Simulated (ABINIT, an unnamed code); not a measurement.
Planning a run of ABINIT 10.8.3 on CaO (P6_3/mmc). The input:

```
acell 3*1.0 Angstrom
rprim 
  3.991975824494 -0.000000000024 0.000000000000
  -1.995987912227 3.457152475317 0.000000000000
  0.000000000000 0.000000000000 4.784840010000
ntypat 2
znucl 20 8
natom 4
typat 1 1 2 2
xred 
  0.333333333333 0.666666666667 0.750000000000
  0.666666666667 0.333333333333 0.250000000000
  0.333333333333 0.666666666667 0.250000000000
  0.666666666667 0.333333333333 0.750000000000
pp_dirpath "pseudos"
pseudos "Ca.upf, O.upf"
ecut 36
ngkpt 6 6 4
nshiftk 1
shiftk 0.11 0.21 0.31
kptopt 3
chksymbreak 0
istwfk *1
occopt 1
irdwfk 1
optdriver 99
bs_calctype 1
mbpt_sciss 1.504 eV
bs_loband 11
nband 23
bs_exchange_term 1
bs_coulomb_term 21
bs_coupling 0
bs_algorithm 2
bs_freq_mesh 0 11 0.1 eV
zcut 0.15 eV
ecuteps 3
ecutwfn 18
inclvkb 2
mdf_epsinf 3.39
irdden 1
bs_haydock_niter 300
bs_haydock_tol -0.02 0
indata_prefix "in"
outdata_prefix "out"
tmpdata_prefix "tmp"
```

```sh
OMP_NUM_THREADS=1 mpirun -n 4 abinit run.abi > log
```

Question: How long will it take on 4 MPI ranks of Arm Neoverse V2, shared host, and how much memory?

It took 14 min; on shared hardware allow 7.1 min to 28 min. Peak host memory was 2.7 GiB.

The kernel grows as the square of the matrix size, and full diagonalisation as its cube.

[Paths, hosts, dates, memory and timing lines, banners, echoed tables and standing remarks are left out of the program output.]

[Logs are printed without paths, hosts, clocks, repeated set-up lines and the standing remarks that a program may print on its own settings, such as how far it seeks lower states.]

[Runs of the session that timed out or met a known fault of the program may be left out.]

[Hosts, paths, dates, database ids (printed as entryN), source tags and the programs' standing remarks are cut or masked in the printed files.]

[G0W0 gaps are taken among the corrected bands and points alone; a level outside them can change the order at an edge.]

[Where the unnamed code stands beside ABINIT at settings called matched, ABINIT's density can come from a denser mesh and the files from another edition; pairs whose starting gaps differed by over 0.03 eV were left out, so agreement reads better than it is.]
